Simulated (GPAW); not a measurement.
**Bands by layer and vacuum level of monolayer T-MgI2**

How far below the vacuum do the levels of monolayer T-MgI2 lie, and where along the normal do they sit? Spin–orbit coupling is left out of the bands unless a step names it.

Calculated with GPAW 26.7.0; DFT, PBEsol, PAW datasets of GPAW, plane waves, scalar-relativistic.

### 1. The starting structure

The cell holds 3 atoms: 2 I and 1 Mg. Its edges and angles: a = 4.140 Å, b = 4.140 Å, c = 18.440 Å, α = 90.0°, β = 90.0°, γ = 120.0°. It derives from MgI2. How the cell was made: sheets cut from a layered crystal; 1 sheet. Regions: L1, 1 atom (1 I); L2, 1 atom (1 Mg); L3, 1 atom (1 I). Vacuum lies along c.

As a file:

```xyz
3
Lattice="4.1400 0.0000 0.0000 -2.0700 3.5853 0.0000 0.0000 0.0000 18.4400" Properties=species:S:1:pos:R:3
I     0.0000    2.3902   10.9400
Mg    0.0000    0.0000    9.2200
I     2.0700    1.1951    7.5000
```

### 2. Relaxing the atoms

The cut or typed positions aren't at rest, and spectra shift with geometry, so the relaxation comes first.

File run.py:

```python
import json
import numpy as np
from ase import Atoms
from ase.parallel import paropen
from gpaw import GPAW, PW, FermiDirac, Mixer, MixerDif, setup_paths
from ase.constraints import FixAtoms
from ase.optimize import BFGS
from ase.filters import FrechetCellFilter

setup_paths.insert(0, '.')
atoms = Atoms(['I', 'Mg', 'I'],
              cell=[[4.14, 0.0, 0.0], [-2.07, 3.585345, 0.0], [0.0, 0.0, 18.44]],
              scaled_positions=[[0.333333, 0.666667, 0.593275], [0.0, 0.0, 0.5], [0.666667, 0.333333, 0.406725]],
              pbc=(True, True, True))
params = dict(mode=PW(420),
              xc='PBEsol',
              kpts={'size': (6, 6, 1), 'gamma': True},
              occupations=FermiDirac(0.02),
              nbands=-8,
              maxiter=200,
              txt='gs.txt',
              mixer=Mixer(0.05, 8, 80))
atoms.calc = calc = GPAW(**params)
opt = BFGS(FrechetCellFilter(atoms, mask=[1, 1, 0, 0, 0, 1]), trajectory='relax.traj', logfile='relax.log')
done = opt.run(fmax=0.03, steps=45)
atoms.get_potential_energy()
ef = calc.get_fermi_level()
nk, ns = len(calc.get_ibz_k_points()), calc.get_number_of_spins()
out = dict(free=atoms.get_potential_energy(force_consistent=True), ef=ef, nel=calc.get_number_of_electrons(), cell=atoms.cell[:], frac=atoms.get_scaled_positions(wrap=False),
           eig=[[calc.get_eigenvalues(k, s) for k in range(nk)] for s in range(ns)], forces=atoms.get_forces(apply_constraint=False), done=bool(done))
out['v'] = calc.get_electrostatic_potential().mean(axis=(0, 1))
with paropen('out.json', 'w') as f:
    json.dump(out, f, default=lambda a: a.tolist())
```

The run is started by

```sh
> gpaw-setup -f PBEsol I > setup.log
> gpaw-setup -f PBEsol Mg > setup.log
> OMP_NUM_THREADS=1 mpirun -n 4 gpaw python run.py > run.log
```

Numbers of over 12 decimals in the logs are rounded to 6 here.

Output:

```text
__  _  _
 | _ |_)|_||  |
 |__||  | ||/\| - 26.7.0

units:  Angstrom and eV
cores:  4
OpenMP: True

Versions:

Paths:

Git-hashes:

OMP_NUM_THREADS: 1

Environment variables:
  GPAW_CPUPY:          False
  GPAW_DEBUG:          False
  GPAW_MPI_BACKEND:    cgpaw
  GPAW_MPI_OPTIONS:    None
  GPAW_NO_C_EXTENSION: False
  GPAW_NO_GPU_MPI:     False
  GPAW_TRACE:          False
  GPAW_USE_GPUS:       False

Input parameters:
  mode=PW(ecut=420.0),
  kpts=MonkhorstPack(size=(6, 6, 1), gamma=True),
  maxiter=200,
  mixer=Pulay(name='pulay', nmaxold=8, beta=0.05, weight=80, sigma=0.015, g_ss=None),
  nbands=-8,
  occupations=Occupations(name='fermi-dirac', width=0.02, fixmagmom=False),
  xc=XC(name='PBEsol')

Diagonalizing LCAO Hamiltonian
Converting LCAO to pw mode

         I

       Mg

             I

Atoms  # Å, Bohr magnetons
|   | symbol |         x |        y |         z |    initial magnetic moments |
|---|--------|-----------|----------|-----------|-----------------------------|
| 0 |      I | -0.000002 | 2.390231 | 10.939991 | ( 0.0000,  0.0000,  0.0000) |
| 1 |     Mg |  0.000000 | 0.000000 |  9.220000 | ( 0.0000,  0.0000,  0.0000) |
| 2 |      I |  2.070002 | 1.195114 |  7.500009 | ( 0.0000,  0.0000,  0.0000) |

Unit cell  # Å
| periodic |         x |        y |         z |   lengths |     angles |
|----------|-----------|----------|-----------|-----------|------------|
|      yes |  4.140000 | 0.000000 |  0.000000 |  4.140000 |  90.000000 |
|      yes | -2.070000 | 3.585345 |  0.000000 |  4.140000 |  90.000000 |
|      yes |  0.000000 | 0.000000 | 18.440000 | 18.440000 | 120.000001 |

Number of symmetries: 2
Symmetry operations  # r_c * U_cc + t_c -> r_c
|   | kind |            matrix            |
|---|------|------------------------------|
| 0 |  E   |  1, 0, 0,  0, 1, 0,  0, 0, 1 |
| 1 |  i   | -1, 0, 0,  0,-1, 0,  0, 0,-1 |

BZ-sampling:
  Number of BZ points: 36
  Number of IBZ points: 20

  Monkhorst-Pack size: [6, 6, 1]
  Monkhorst-Pack shift: [0.083333, 0.083333, 0.0]

K-points  # in reciprocal-cell coordinates
|     |                                coordinates |     weight |
|-----|--------------------------------------------|------------|
|   0 | (  0.00000000,   0.00000000,   0.00000000) | 0.02777778 |
|   1 | (  0.00000000,   0.16666667,   0.00000000) | 0.05555556 |
|   2 | (  0.00000000,   0.33333333,   0.00000000) | 0.05555556 |
|   3 | (  0.00000000,   0.50000000,   0.00000000) | 0.02777778 |
|   4 | (  0.16666667,  -0.33333333,   0.00000000) | 0.05555556 |
|   5 | (  0.16666667,  -0.16666667,   0.00000000) | 0.05555556 |
|   6 | (  0.16666667,   0.00000000,   0.00000000) | 0.05555556 |
|   7 | (  0.16666667,   0.16666667,   0.00000000) | 0.05555556 |
|   8 | (  0.16666667,   0.33333333,   0.00000000) | 0.05555556 |
|   9 | (  0.16666667,   0.50000000,   0.00000000) | 0.05555556 |
| ... |                                            |            |
|  19 | (  0.50000000,   0.50000000,   0.00000000) | 0.02777778 |

Plane wave coefficients: 5378
Cutoff: 420.0 eV

Spin-components: 1 (collinear spins)
Bands:           20
Projectors:      15
Spin-degeneracy: 2
Datatype:        complex128

  Storage: CPU
  Wave functions: 33_721_600 bytes (8_430_400 per core)
  Projectors: 37_093_760 bytes (9_273_440 per core)

Parallelization:
  kpt:    4
  domain: 1
  band:   1

Density:
  Valence electrons: 24.0
  Components: 1
  Grid points: [20 20 90]
  Charge: 0.0  # |e|

Potential:
  Grid points: [20 20 90]

species:
  I:
    name:    Iodine
    Z:       53.0
    valence: 7
    core:    46
    charge:  0.0  # [|e|]
    compensation charges:
      type: gauss
      rc: 0.37  # [Å]
      lmax: 2
    cutoffs:
      filter: 2.06  # [Å]
      core: 2.90  # [Å]
    projectors
    | kind |    occ | energy [eV] | rcut [Å] |
    |------|--------|-------------|----------|
    |   5s |  2.000 |     -17.423 |    1.164 |
    |   5p |  5.000 |      -7.100 |    1.164 |
    |    s |        |       9.788 |    1.164 |
    |    p |        |      20.112 |    1.164 |
    |    d |        |       0.000 |    1.164 |

    Using partial waves for I as LCAO basis

  Mg:
    name:    Magnesium
    Z:       12.0
    valence: 10
    core:    2
    charge:  0.0  # [|e|]
    compensation charges:
      type: gauss
      rc: 0.33  # [Å]
      lmax: 2
    cutoffs:
      filter: 1.86  # [Å]
      core: 0.54  # [Å]
    projectors
    | kind |    occ | energy [eV] | rcut [Å] |
    |------|--------|-------------|----------|
    |   2s |  2.000 |     -79.588 |    1.090 |
    |   3s |  2.000 |      -4.679 |    1.090 |
    |   2p |  6.000 |     -46.550 |    1.085 |
    |   3p |  0.000 |      -1.306 |    1.085 |
    |    d |        |       0.000 |    1.037 |

    Using partial waves for Mg as LCAO basis

Reference energy: -392357.685898  # eV

eigensolver:
  PPCG
  Converge bands: occupied
  niter=2

density mixing:
  Pulay-Mixer
  Linear mixing parameters: 0.05
  Old densities: 8
  Fourier metric: weight=80, sigma=0.015

occupation numbers:
  Fermi-Dirac:
    width: 0.0200  # eV

poisson solver:
  ecut: 3360.0  # eV

xc functional:
  name: PBEsol with 2 nearest neighbor stencil

Initialization done in: 0.865 s

convergence criteria:
- Maximum [total energy] change in last 3 cyles: 0.0005 eV / valence electron
- Maximum integral of absolute [dens]ity change: 0.0001 electrons / valence electron
- Maximum integral of absolute [eigenst]ate change: 4e-08 eV^2 / valence electron
maximum number of iterations: 200

SCF iterations
|iter     |     time |      energy | eigst |  dens |
|---------|----------|-------------|-------|-------|
|iter:   1|       0s |   -8.537688 | -0.43 |       |
|iter:   2|       1s |   -8.519112 | -1.92 | -1.38 |
|iter:   3|       1s |   -8.431010 | -2.02 | -1.41 |
|iter:   4|       2s |   -8.427436 | -2.65 | -1.66 |
|iter:   5|       3s |   -8.425937c| -2.83 | -1.79 |
|iter:   6|       4s |   -8.425829c| -3.41 | -2.13 |
|iter:   7|       4s |   -8.425375c| -3.87 | -2.66 |
|iter:   8|       5s |   -8.425387c| -4.40 | -3.18 |
|iter:   9|       6s |   -8.425376c| -4.90 | -3.50 |
|iter:  10|       6s |   -8.425376c| -5.33 | -3.95 |
|iter:  11|       7s |   -8.425375c| -5.72 | -4.15c|
|iter:  12|       8s |   -8.425375c| -6.10 | -5.00c|
|iter:  13|       9s |   -8.425375c| -6.45 | -5.07c|
|iter:  14|       9s |   -8.425375c| -6.85 | -5.54c|
|iter:  15|      10s |   -8.425375c| -7.28 | -5.82c|
|iter:  16|      11s |   -8.425375c| -7.62c| -5.95c|

Converged in 16 steps
SCF loop duration: 11.504 s (0.719 s/step)
Energy contributions relative to reference atoms: (reference = -392357.685898)

[...]
External:          0.000000
  Xc:               -9.673465
  Entropy:          -0.000000
  Spinorbit:         0.000000
  ----------------------------
  Free energy:      -8.437214
  Extrapolated:     -8.437214

dipole moment: (-2.941691, -5.095159, 0.000162)  # |e|*Ang

Fermi level: -2.601
Eigenvalues  # (at kpt = [0.000, 0.000, 0.000])
| band index |      eig [eV] | occ [0-2] |
|------------|---------------|-----------|
[...]
|        ... |               |           |
[...]
Gap: 3.609 eV
Transition (v -> c):
  (s=0, k=0, n=11, [0.00, 0.00, 0.00]) -> (s=0, k=16, n=12, [0.50, 0.00, 0.00])
Direct/indirect transitions are different
Direct gap: 4.099 eV
Transition at: (s=0, k=0, n=11, [0.00, 0.00, 0.00])

Stress tensor  # eV/Ang^3
|         x |         y |         z |
|-----------|-----------|-----------|
[...]
Stress computation time: 0.864  # s

Forces  # eV/Ang
|        x |        y |        z |
|----------|----------|----------|
|  0.00000 | -0.00001 | -0.00534 |  # I    0
|  0.00000 |  0.00000 |  0.00000 |  # Mg   1
| -0.00000 |  0.00001 |  0.00534 |  # I    2

Force computation time: 0.077  # s
Interpolating wave functions to new cell

         I

       Mg

             I

Atoms  # Å, Bohr magnetons
|   | symbol |         x |        y |         z |    initial magnetic moments |
|---|--------|-----------|----------|-----------|-----------------------------|
| 0 |      I | -0.000005 | 2.367367 | 10.903208 | ( 0.0000,  0.0000,  0.0000) |
| 1 |     Mg | -0.000000 | 0.000000 |  9.220000 | ( 0.0000,  0.0000,  0.0000) |
| 2 |      I |  2.050202 | 1.183678 |  7.536792 | ( 0.0000,  0.0000,  0.0000) |

Unit cell  # Å
| periodic |         x |         y |         z |   lengths |     angles |
|----------|-----------|-----------|-----------|-----------|------------|
|      yes |  4.100402 | -0.000005 |  0.000000 |  4.100402 |  90.000000 |
|      yes | -2.050205 |  3.551050 |  0.000000 |  4.100402 |  90.000000 |
|      yes |  0.000000 |  0.000000 | 18.440000 | 18.440000 | 120.000138 |

Number of symmetries: 2
Symmetry operations  # r_c * U_cc + t_c -> r_c
|   | kind |            matrix            |
|---|------|------------------------------|
| 0 |  E   |  1, 0, 0,  0, 1, 0,  0, 0, 1 |
| 1 |  i   | -1, 0, 0,  0,-1, 0,  0, 0,-1 |

BZ-sampling:
  Number of BZ points: 36
  Number of IBZ points: 20

  Monkhorst-Pack size: [6, 6, 1]
  Monkhorst-Pack shift: [0.083333, 0.083333, 0.0]

K-points  # in reciprocal-cell coordinates
|     |                                coordinates |     weight |
|-----|--------------------------------------------|------------|
[...]
|   3 | (  0.00000000,   0.50000000,   0.00000000) | 0.02777778 |
|   4 | (  0.16666667,  -0.33333333,   0.00000000) | 0.05555556 |
|   5 | (  0.16666667,  -0.16666667,   0.00000000) | 0.05555556 |
|   6 | (  0.16666667,   0.00000000,   0.00000000) | 0.05555556 |
|   7 | (  0.16666667,   0.16666667,   0.00000000) | 0.05555556 |
|   8 | (  0.16666667,   0.33333333,   0.00000000) | 0.05555556 |
|   9 | (  0.16666667,   0.50000000,   0.00000000) | 0.05555556 |
| ... |                                            |            |
|  19 | (  0.50000000,   0.50000000,   0.00000000) | 0.02777778 |

Plane wave coefficients: 5272
Cutoff: 420.0 eV

Spin-components: 1 (collinear spins)
Bands:           20
Projectors:      15
Spin-degeneracy: 2
Datatype:        complex128

  Storage: CPU
  Wave functions: 33_184_000 bytes (8_296_000 per core)
  Projectors: 36_502_400 bytes (9_125_600 per core)

Parallelization:
  kpt:    4
  domain: 1
  band:   1

Density:
  Valence electrons: 24.0
  Components: 1
  Grid points: [20 20 90]
  Charge: 0.0  # |e|

Potential:
  Grid points: [20 20 90]

species:
  I:
    name:    Iodine
    Z:       53.0
    valence: 7
    core:    46
    charge:  0.0  # [|e|]
    compensation charges:
      type: gauss
      rc: 0.37  # [Å]
      lmax: 2
    cutoffs:
      filter: 2.06  # [Å]
      core: 2.90  # [Å]
    projectors
    | kind |    occ | energy [eV] | rcut [Å] |
    |------|--------|-------------|----------|
    |   5s |  2.000 |     -17.423 |    1.164 |
    |   5p |  5.000 |      -7.100 |    1.164 |
    |    s |        |       9.788 |    1.164 |
    |    p |        |      20.112 |    1.164 |
    |    d |        |       0.000 |    1.164 |

    Using partial waves for I as LCAO basis

  Mg:
    name:    Magnesium
    Z:       12.0
    valence: 10
    core:    2
    charge:  0.0  # [|e|]
    compensation charges:
      type: gauss
      rc: 0.33  # [Å]
      lmax: 2
    cutoffs:
      filter: 1.86  # [Å]
      core: 0.54  # [Å]
    projectors
    | kind |    occ | energy [eV] | rcut [Å] |
    |------|--------|-------------|----------|
    |   2s |  2.000 |     -79.588 |    1.090 |
    |   3s |  2.000 |      -4.679 |    1.090 |
    |   2p |  6.000 |     -46.550 |    1.085 |
    |   3p |  0.000 |      -1.306 |    1.085 |
    |    d |        |       0.000 |    1.037 |

    Using partial waves for Mg as LCAO basis

Reference energy: -392357.685898  # eV

eigensolver:
  PPCG
  Converge bands: occupied
  niter=2

density mixing:
  Pulay-Mixer
  Linear mixing parameters: 0.05
  Old densities: 8
  Fourier metric: weight=80, sigma=0.015

occupation numbers:
  Fermi-Dirac:
    width: 0.0200  # eV

poisson solver:
  ecut: 3360.0  # eV

xc functional:
  name: PBEsol with 2 nearest neighbor stencil

Initialization done in: 0.406 s

convergence criteria:
- Maximum [total energy] change in last 3 cyles: 0.0005 eV / valence electron
- Maximum integral of absolute [dens]ity change: 0.0001 electrons / valence electron
- Maximum integral of absolute [eigenst]ate change: 4e-08 eV^2 / valence electron
maximum number of iterations: 200

SCF iterations
|iter     |     time |      energy | eigst |  dens |
|---------|----------|-------------|-------|-------|
|iter:   1|      31s |   -8.440372 | -2.46 |       |
|iter:   2|      31s |   -8.439498 | -4.55 | -2.38 |
|iter:   3|      32s |   -8.437548c| -3.92 | -2.46 |
|iter:   4|      33s |   -8.437543c| -5.75 | -3.16 |
|iter:   5|      34s |   -8.437550c| -5.97 | -3.27 |
|iter:   6|      34s |   -8.437552c| -6.71 | -3.99 |
|iter:   7|      35s |   -8.437553c| -7.14 | -4.08c|
|iter:   8|      36s |   -8.437553c| -7.51c| -4.83c|

Converged in 8 steps
SCF loop duration: 5.649 s (0.706 s/step)
Energy contributions relative to reference atoms: (reference = -392357.685898)

Energy contributions:
  Kinetic:          12.506547
  Coulomb:         -11.226623
  Zero:             -0.078672
  External:          0.000000
  Xc:               -9.638805
  Entropy:          -0.000000
  Spinorbit:         0.000000
  ----------------------------
  Free energy:      -8.437553
  Extrapolated:     -8.437553

dipole moment: (-2.943380, -5.098084, 0.000160)  # |e|*Ang

Fermi level: -1.170
Eigenvalues  # (at kpt = [0.000, 0.000, 0.000])
| band index |      eig [eV] | occ [0-2] |
|------------|---------------|-----------|
[...]
|        ... |               |           |
[...]
|         15 |         3.061 |     0.000 |
|         16 |         3.765 |     0.000 |
|         17 |         3.765 |     0.000 |
|         18 |         3.912 |     0.000 |
|         19 |         5.090 |     0.000 |

Gap: 3.607 eV
Transition (v -> c):
  (s=0, k=0, n=11, [0.00, 0.00, 0.00]) -> (s=0, k=16, n=12, [0.50, 0.00, 0.00])
Direct/indirect transitions are different
Direct gap: 4.091 eV
Transition at: (s=0, k=0, n=11, [0.00, 0.00, 0.00])

Stress tensor  # eV/Ang^3
|         x |         y |         z |
|-----------|-----------|-----------|
| -0.000229 |  0.000000 | -0.000000 |
|  0.000000 | -0.000229 |  0.000000 |
| -0.000000 |  0.000000 |  0.000975 |

Stress computation time: 0.873  # s

Forces  # eV/Ang
|        x |        y |        z |
|----------|----------|----------|
|  0.00000 | -0.00002 | -0.01716 |  # I    0
|  0.00000 |  0.00000 |  0.00000 |  # Mg   1
| -0.00000 |  0.00002 |  0.01716 |  # I    2

Force computation time: 0.081  # s
```

Elapsed: 40 s, on 4 MPI ranks of Arm Neoverse V1, shared host.

The steps of the relaxation:

```tsv
step	energy less that of the first step (eV)	largest force (eV/Å)	volume (Å³)
1	0.0000	0.2588	273.71
2	-0.0027	0.2364	273.16
3	-0.0118	0.0053	268.19
4	-0.0122	0.0172	268.50
```

```tsv
cell as run	before	after	change
a (Å)	4.140	4.100	-1.0 %
b (Å)	4.140	4.100	-1.0 %
```

The atoms that moved most (Å, along periodic axes as changes of fractional coordinates times the final cell, across vacuum about the mean position):

```tsv
atom	dx	dy	dz	length
I3	0.000	0.000	0.037	0.037
I1	0.000	0.000	-0.037	0.037
```

Final coordinates:

```xyz
3
Lattice="4.1004 0.0000 0.0000 -2.0502 3.5511 0.0000 0.0000 0.0000 18.4400" Properties=species:S:1:pos:R:3
I     0.0000    2.3674   10.9032
Mg    0.0000    0.0000    9.2200
I     2.0502    1.1837    7.5368
```

This step gave:

| Property | Result |
| --- | --- |
| free energy | -8.438 eV |
| Fermi energy | -1.170 eV |
| gap on the k-mesh | 3.607 eV |
| ionisation potential, upper face | 6.330 eV |
| upper vacuum level less the lowest empty level (Kohn–Sham affinity) | 2.723 eV |
| ionisation potential, lower face | 6.330 eV |

The relaxation ends with a reported largest force of 0.017 eV/Å.

(Continued in part 2 of 3.)

[Logs are printed without paths, hosts, clocks, repeated set-up lines and the standing remarks that a program may print on its own settings, such as how far it seeks lower states.]

[Hosts, paths, dates, database ids (printed as entryN), source tags and the programs' standing remarks are cut or masked in the printed files.]

[Maps of the electrostatic potential energy from the unnamed code leave out the sawtooth potential of an applied field or a dipole correction, so their vacuum need not be flat; work functions include it.]
